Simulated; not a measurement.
# Site preference of Al in place of Si in amorphous Si0.8Ge0.2 (114 atoms)

Aim: make Al in place of Si at several sites of amorphous Si0.8Ge0.2 (114 atoms), relax each, and compare their energies.

Calculated with an electronic-structure code; Kohn-Sham DFT, PBE, PAW (set soft_1), plane waves.

### Step 1. The structure

The cell holds 114 atoms: 91 Si and 23 Ge. Its edges and angles: a = 13.435 Å, b = 13.435 Å, c = 13.435 Å, α = 90.0°, β = 90.0°, γ = 90.0°. 114 atoms (91 Si, 23 Ge) placed at random at 2.89 g/cm³, melted at 3500 K for 10 ps at fixed volume with the Tersoff potential (Tersoff, Phys. Rev. B 39, 5566 (1989)). Quenched from 3100 K to 500 K at 50 K/ps and fixed volume, held 5 ps, then minimised at fixed cell.

What the set-up can't give: The quench rate of 50 K/ps is many orders above laboratory rates, so the cell is likely richer in defects and strain than a real sample. The network of bonds at the start is that of the classical potential that made the cell, and needn't be the one that DFT or experiment would give. Only the Γ point is sampled, in a cell whose shortest periodic width is 13 Å.

### Step 2. Single point at the start

A single point comes first, to see the forces before anything moves.

File input.yaml:

```yaml
crystal:
  lattice:
    - [13.4349, 0.0, 0.0]
    - [0.0, 13.4349, 0.0]
    - [0.0, 0.0, 13.4349]
  atoms:
    - { symbol: Si, position: [0.78953, 0.7561, 0.65763] }
    - { symbol: Si, position: [0.61822, 0.01822, 0.15042] }
    - { symbol: Si, position: [0.84134, 0.86069, 0.79765] }
    - { symbol: Si, position: [0.80362, 0.43934, 0.52327] }
    - { symbol: Si, position: [0.48113, 0.65808, 0.58276] }
    - { symbol: Si, position: [0.23103, 0.34988, 0.17574] }
    - { symbol: Si, position: [0.79128, 0.33412, 0.23941] }
    - { symbol: Si, position: [0.64555, 0.36944, 0.4691] }
    - { symbol: Si, position: [0.07658, 0.72201, 0.63905] }
    - { symbol: Si, position: [0.29542, 0.58097, 0.79878] }
    - { symbol: Si, position: [0.35175, 0.20602, 0.20806] }
    - { symbol: Si, position: [0.29215, 0.71502, 0.04817] }
    - { symbol: Si, position: [0.33835, 0.49507, 0.12764] }
    - { symbol: Si, position: [0.04221, 0.07471, 0.89283] }
    - { symbol: Si, position: [0.9426, 0.11255, 0.32266] }
    - { symbol: Si, position: [0.05849, 0.05296, 0.60462] }
    - { symbol: Si, position: [0.04148, 0.36447, 0.13343] }
    - { symbol: Si, position: [0.77149, 0.6421, 0.90379] }
    - { symbol: Si, position: [0.94007, 0.29317, 0.99579] }
    - { symbol: Si, position: [0.13022, 0.78184, 0.03321] }
    - { symbol: Si, position: [0.06377, 0.50285, 0.47699] }
    - { symbol: Si, position: [0.75387, 0.80923, 0.37923] }
    - { symbol: Si, position: [0.29757, 0.20344, 0.55712] }
    - { symbol: Si, position: [0.0606, 0.32636, 0.44305] }
    - { symbol: Si, position: [0.05905, 0.62315, 0.00114] }
    - { symbol: Si, position: [0.30586, 0.6481, 0.61526] }
    - { symbol: Si, position: [0.92965, 0.84657, 0.41319] }
    - { symbol: Si, position: [0.22565, 0.44795, 0.70246] }
    - { symbol: Si, position: [0.39832, 0.84594, 0.99882] }
    - { symbol: Si, position: [0.1439, 0.29658, 0.7412] }
    - { symbol: Si, position: [0.90877, 0.26504, 0.72265] }
    - { symbol: Si, position: [0.4797, 0.50321, 0.00032] }
    - { symbol: Si, position: [0.44302, 0.96472, 0.12674] }
    - { symbol: Si, position: [0.79454, 0.00807, 0.71995] }
    - { symbol: Si, position: [0.7303, 0.03307, 0.55549] }
    - { symbol: Si, position: [0.12488, 0.21666, 0.58347] }
    - { symbol: Si, position: [0.33897, 0.65652, 0.20755] }
    - { symbol: Si, position: [0.26465, 0.26167, 0.01091] }
    - { symbol: Si, position: [0.34664, 0.3678, 0.60377] }
    - { symbol: Si, position: [0.23427, 0.81016, 0.59686] }
    - { symbol: Si, position: [0.89785, 0.57505, 0.44773] }
    - { symbol: Si, position: [0.27937, 0.86612, 0.42358] }
    - { symbol: Si, position: [0.43756, 0.32448, 0.00078] }
    - { symbol: Si, position: [0.54214, 0.55479, 0.71493] }
    - { symbol: Si, position: [0.66971, 0.76813, 0.97503] }
    - { symbol: Si, position: [0.86865, 0.888, 0.13396] }
    - { symbol: Si, position: [0.22783, 0.55366, 0.97029] }
    - { symbol: Si, position: [0.95108, 0.77793, 0.25004] }
    - { symbol: Si, position: [0.77284, 0.34417, 0.95971] }
    - { symbol: Si, position: [0.13976, 0.39167, 0.97633] }
    - { symbol: Si, position: [0.50696, 0.4556, 0.39198] }
    - { symbol: Si, position: [0.91881, 0.11929, 0.01596] }
    - { symbol: Si, position: [0.72728, 0.08789, 0.01032] }
    - { symbol: Si, position: [0.35364, 0.12747, 0.8185] }
    - { symbol: Si, position: [0.96232, 0.50463, 0.76021] }
    - { symbol: Si, position: [0.38147, 0.07872, 0.64808] }
    - { symbol: Si, position: [0.91222, 0.60622, 0.26395] }
    - { symbol: Si, position: [0.96552, 0.28941, 0.28324] }
    - { symbol: Si, position: [0.02327, 0.00017, 0.4378] }
    - { symbol: Si, position: [0.01034, 0.80483, 0.78749] }
    - { symbol: Si, position: [0.48297, 0.06554, 0.40219] }
    - { symbol: Si, position: [0.96669, 0.03499, 0.16365] }
    - { symbol: Si, position: [0.62028, 0.72365, 0.14134] }
    - { symbol: Si, position: [0.18794, 0.00839, 0.36738] }
    - { symbol: Si, position: [0.52864, 0.82502, 0.59364] }
    - { symbol: Si, position: [0.23026, 0.71567, 0.33246] }
    - { symbol: Si, position: [0.50593, 0.88786, 0.75649] }
    - { symbol: Si, position: [0.72838, 0.63147, 0.38783] }
    - { symbol: Si, position: [0.51866, 0.2659, 0.15536] }
    - { symbol: Si, position: [0.80363, 0.46041, 0.69782] }
    - { symbol: Si, position: [0.74248, 0.30346, 0.77911] }
    - { symbol: Si, position: [0.75424, 0.5118, 0.24877] }
    - { symbol: Si, position: [0.2282, 0.5829, 0.45923] }
    - { symbol: Si, position: [0.32629, 0.9236, 0.73265] }
    - { symbol: Si, position: [0.92701, 0.7258, 0.54414] }
    - { symbol: Si, position: [0.11782, 0.91097, 0.90291] }
    - { symbol: Si, position: [0.69887, 0.24456, 0.35763] }
    - { symbol: Si, position: [0.78293, 0.905, 0.96981] }
    [... 30 atom lines left out ...]
    - { symbol: Ge, position: [0.78136, 0.51015, 0.0234] }
    - { symbol: Ge, position: [0.9043, 0.29076, 0.54077] }
    - { symbol: Ge, position: [0.49054, 0.72668, 0.27024] }
    - { symbol: Ge, position: [0.953, 0.52502, 0.10913] }
    - { symbol: Ge, position: [0.94764, 0.096, 0.73847] }
    - { symbol: Ge, position: [0.56199, 0.11144, 0.58557] }
kpoints:
  mp_grid: { grid: [1, 1, 1] }
hamiltonian:
  xc: pbe
  pseudopotentials: { kind: paw, paw: { folder: soft_1 } }
scf:
  occupations: { method: gaussian, width: 0.025 }
output:
  forces: true
```

Started as:

```
> dft run input.yaml --threads 4 --pin off --max-ram 15872MiB --backend cpu --events-out ev --progress --plain --runs-dir out
```

Numbers of over 12 decimals in the logs are rounded to 6 here.

What it wrote:

```text
[...]
Pseudopotentials: kind: paw
Pseudopotential: Si, paw, valence charge 4, recommended cutoff 420 eV (normal), soft_1/Si.paw
Pseudopotential: Ge, paw, valence charge 14, recommended cutoff 420 eV (normal), soft_1/Ge.paw
[... 5 lines on functional and potentials left out ...]
Crystal: 114 atoms, lattice volume = 2424.953 Å³
Basis set: ecut = 420 eV, 47401 PW (Γ), exchange–correlation on 180×180×180 points (8 copies of the dense FFT grid, shifted against one another)
Bands: 457, of which v1, the nominal top of the filled ones, is band 343 counted from 1 (342 counted from 0)
Symmetry: 1 space group operations
Space group: P1 (ITA 1), of the structure as read, at distance tolerance 1.3e-4 Å
k-points: 1
[... 5 lines on functional and potentials left out ...]
Initial density: superposition of atomic densities (chi_scale 0.1, normalization cell, long waves kept (reshape's long-wave potential 0.17 eV rms))
Initial wavefunctions: pseudopotential atomic-orbital guess
[...]
SCF iter   1: F=—  HF=-156619.115765 eV  |F-HF|=—  |Δ(HF+E_count)|=         —  Δρ=3.75e-2  dr2=5.64e1  ethr=3.10e-3  ⟨swp⟩=6.0  Hψ=1939  notcnv=0  defer=67
preconditioner: auto → Resta (q_TF=auto, 2.211 Å⁻¹)  ε∞=5.5  [insulator: Δε(μ)=0.035 eV  Ē_g=7.555 eV  σ=0.025 eV  W_gap=0.68  n_scr=460 (ndim 8)  ℏωp=16.1 eV  f_vac=0.001  D(μ)=56.23/eV (n_scr^D=364)  ε∞_Penn≈5.5]
[...]
SCF iter  14: F=—  HF=-156609.569536 eV  |F-HF|=—  |Δ(HF+E_count)|=   1.60e-7  Δρ=1.73e-6  dr2=2.86e-7  ethr=1.73e-10  ⟨swp⟩=2.0  Hψ=692  notcnv=0  defer=109
SCF iter  15: F=-156609.569536 eV  HF=-156609.569536 eV  |F-HF|=2.23e-8  |Δ(HF+E_count)|=   7.40e-8  Δρ=7.91e-7  dr2=7.46e-8  ethr=1.46e-11  ⟨swp⟩=4.0  Hψ=1254  notcnv=0
SCF 1 converged in 15 iterations: F = -156609.569536 eV  dr2 = 7.46e-8
[...]
SCF converged after 15 iterations
Free energy (F): -156609.569536 eV
Harris-Foulkes:  -156609.569536 eV  (|F-HF|=2.23e-8)
Internal energy: -156609.542259 eV  (E = F + TS)
E sigma→0 (E₀):  -156609.555897 eV
Entropy (-TS):   -0.027277 eV (-0.239 meV/atom)
Fermi energy:    6.492574 eV
--- Per-component energies (eV) ---
[...]
Σ components = -156609.569536   (vs F -156609.569536, Δ=0.00e0)
--- Forces (eV/Å), atoms counted from 1 ---
  atom   1  Si    -0.04265092     0.07366389     0.27967076
  atom   2  Si    -0.37131063    -0.20220292     0.04552268
  atom   3  Si     0.14879075    -0.15053416    -0.41160565
  atom   4  Si    -0.26349870     0.19957464    -0.25046422
[...]
atom 114  Ge     0.09370033     0.34984111     0.14325287
  max |Σ_I F_I| component: 2.61e-5 eV/Å
```

Run time: 30 s. Hardware: 4 threads of Arm Neoverse V2, shared host; peak memory 3.1 GiB; 2 min of CPU time.

Reading the cycles: dr2 is the Hartree energy of the density residual (eV), the measure of convergence; HF is the Harris–Foulkes estimate of the energy, which meets the free energy F at convergence.

The r.m.s. force at the start is 0.25 eV/Å.

### Step 3. Relaxation

The atoms are relaxed in the fixed cell, aiming at the force tolerance of the input.

File input.yaml:

```yaml
crystal:
  lattice:
    - [13.4349, 0.0, 0.0]
    - [0.0, 13.4349, 0.0]
    - [0.0, 0.0, 13.4349]
  atoms:
    [... the 114 atom lines of step 2 ...]
kpoints:
  mp_grid: { grid: [1, 1, 1] }
hamiltonian:
  xc: pbe
  pseudopotentials: { kind: paw, paw: { folder: soft_1 } }
scf:
  occupations: { method: gaussian, width: 0.025 }
output:
  forces: true
relax:
  f_tol: 0.05
  max_steps: 120
```

What it wrote:

```text
[...]
Crystal: 114 atoms, lattice volume = 2424.953 Å³
Basis set: ecut = 420 eV, 47401 PW (Γ), exchange–correlation on 180×180×180 points (8 copies of the dense FFT grid, shifted against one another)
Bands: 457, of which v1, the nominal top of the filled ones, is band 343 counted from 1 (342 counted from 0)
Symmetry: 1 space group operations
[...]
k-points: 1
[...]
SCF iter   1: F=—  HF=-156619.115767 eV  |F-HF|=—  |Δ(HF+E_count)|=         —  Δρ=3.75e-2  dr2=5.64e1  ethr=3.10e-3  ⟨swp⟩=6.0  Hψ=1939  notcnv=0  defer=67
[...]
SCF iter  11: F=-156609.569519 eV  HF=-156609.569527 eV  |F-HF|=7.84e-6  |Δ(HF+E_count)|=   2.97e-5  Δρ=1.27e-5  dr2=2.72e-5  ethr=9.11e-9  ⟨swp⟩=2.0  Hψ=1220  notcnv=0
SCF 1 converged in 11 iterations: F = -156609.569519 eV  dr2 = 2.72e-5
[...]
relax step   1: F+E_penalty+E_count = -156609.56951867 eV  Δ(F+E_penalty+E_count) = +0.000e0 eV  max|allowed force component| = 7.621e-1 eV/Å  Δτ_max = 0.0000 Å  (11 SCF iters, dr2 threshold 6.25e-5 eV, accepted)
[...]
relax step   2: F+E_penalty+E_count = -156611.40273369 eV  Δ(F+E_penalty+E_count) = -1.833e0 eV  max|allowed force component| = 4.401e-1 eV/Å  Δτ_max = 0.1839 Å  (8 SCF iters, dr2 threshold 3.63e-5 eV, accepted)
[...]
relax step   3: F+E_penalty+E_count = -156612.01741780 eV  Δ(F+E_penalty+E_count) = -6.147e-1 eV  max|allowed force component| = 4.601e-1 eV/Å  Δτ_max = 0.1945 Å  (9 SCF iters, dr2 threshold 1.21e-5 eV, accepted)
relax step   4: F+E_penalty+E_count = -156612.32798951 eV  Δ(F+E_penalty+E_count) = -3.106e-1 eV  max|allowed force component| = 1.871e-1 eV/Å  Δτ_max = 0.1941 Å  (6 SCF iters, dr2 threshold 7.06e-5 eV, accepted)
relax step   5: F+E_penalty+E_count = -156612.49546204 eV  Δ(F+E_penalty+E_count) = -1.675e-1 eV  max|allowed force component| = 4.499e-1 eV/Å  Δτ_max = 0.1976 Å  (9 SCF iters, dr2 threshold 5.79e-6 eV, accepted)
relax step   6: F+E_penalty+E_count = -156612.61865186 eV  Δ(F+E_penalty+E_count) = -1.232e-1 eV  max|allowed force component| = 1.771e-1 eV/Å  Δτ_max = 0.0770 Å  (6 SCF iters, dr2 threshold 3.35e-5 eV, accepted)
relax step   7: F+E_penalty+E_count = -156612.79796653 eV  Δ(F+E_penalty+E_count) = -1.793e-1 eV  max|allowed force component| = 1.733e-1 eV/Å  Δτ_max = 0.1952 Å  (8 SCF iters, dr2 threshold 4.86e-6 eV, accepted)
relax step   8: F+E_penalty+E_count = -156612.95285037 eV  Δ(F+E_penalty+E_count) = -1.549e-1 eV  max|allowed force component| = 2.331e-1 eV/Å  Δτ_max = 0.1967 Å  (8 SCF iters, dr2 threshold 4.66e-6 eV, accepted)
relax step   9: F+E_penalty+E_count = -156613.11786352 eV  Δ(F+E_penalty+E_count) = -1.650e-1 eV  max|allowed force component| = 1.965e-1 eV/Å  Δτ_max = 0.1940 Å  (7 SCF iters, dr2 threshold 5.20e-5 eV, accepted)
relax step  10: F+E_penalty+E_count = -156613.22221402 eV  Δ(F+E_penalty+E_count) = -1.044e-1 eV  max|allowed force component| = 1.711e-1 eV/Å  Δτ_max = 0.1950 Å  (7 SCF iters, dr2 threshold 2.75e-5 eV, accepted)
relax step  11: F+E_penalty+E_count = -156613.25142178 eV  Δ(F+E_penalty+E_count) = -2.921e-2 eV  max|allowed force component| = 1.397e-1 eV/Å  Δτ_max = 0.0766 Å  (7 SCF iters, dr2 threshold 2.08e-5 eV, accepted)
relax step  12: F+E_penalty+E_count = -156613.26506434 eV  Δ(F+E_penalty+E_count) = -1.364e-2 eV  max|allowed force component| = 5.911e-2 eV/Å  Δτ_max = 0.0567 Å  (6 SCF iters, dr2 threshold 1.30e-5 eV, accepted)
[...]
relax step  13: F+E_penalty+E_count = -156613.27317160 eV  Δ(F+E_penalty+E_count) = -8.107e-3 eV  max|allowed force component| = 2.914e-2 eV/Å  Δτ_max = 0.0232 Å  (9 SCF iters, accepted)
SCF converged after 9 iterations
Free energy (F): -156613.273172 eV
[...]
Internal energy: -156613.273169 eV  (E = F + TS)
E sigma→0 (E₀):  -156613.273170 eV
Entropy (-TS):   -0.000003 eV (-0.000 meV/atom)
Fermi energy:    6.487641 eV
[...]
--- Forces (eV/Å), atoms counted from 1 ---
  atom   1  Si    -0.00733452    -0.01599390     0.00268101
  atom   2  Si     0.01151467    -0.00170375     0.00437243
  atom   3  Si     0.02384224    -0.00455978    -0.00666357
  atom   4  Si     0.00561843    -0.00553011    -0.00216332
  atom   5  Si     0.00526052    -0.00372071    -0.00294978
  atom   6  Si     0.00686444    -0.00622526    -0.00132881
  atom   7  Si     0.00274169     0.00882747     0.00351650
  atom   8  Si    -0.00628735    -0.00615449    -0.01002047
  atom   9  Si    -0.01781633     0.01117069     0.00433907
  atom  10  Si     0.01652233    -0.01350523    -0.00931005
  atom  11  Si     0.02497464     0.00057313    -0.00689451
  atom  12  Si     0.00325413     0.00454563    -0.00270453
  atom  13  Si     0.01434676    -0.01244841     0.01198955
  atom  14  Si    -0.01117241     0.00092562    -0.01126513
[...]
atom 113  Ge     0.00455748     0.00068269     0.01379035
  atom 114  Ge     0.00131156     0.00025605    -0.00273790
  max |Σ_I F_I| component: 1.83e-5 eV/Å
--- Relaxed structure (13 steps of the walk, 13 accepted, 0 SCFs on fresh bases) ---
  F+E_penalty+E_count = -156613.27317160 eV   max|allowed force component| = 2.914e-2 eV/Å
  atoms:
    - { symbol: Si, position: [0.787489, 0.747365, 0.654416] }
    - { symbol: Si, position: [0.621234, 0.010717, 0.149613] }
    - { symbol: Si, position: [0.865431, 0.841216, 0.791226] }
    - { symbol: Si, position: [0.791328, 0.480488, 0.505857] }
[...]
- { symbol: Ge, position: [0.576246, 0.107881, 0.615742] }
```

Run time: 3.9 min. Hardware: 4 threads; peak memory 3.1 GiB.

The relaxation converged after 13 steps, 3.70 eV below its start, with a largest force component of 0.029 eV/Å.

[end of part 1 of 3]

[Logs are printed without paths, hosts, clocks, repeated set-up lines and the standing remarks that a program may print on its own settings, such as how far it seeks lower states.]

[Hosts, paths, dates, database ids (printed as entryN), source tags and the programs' standing remarks are cut or masked in the printed files.]
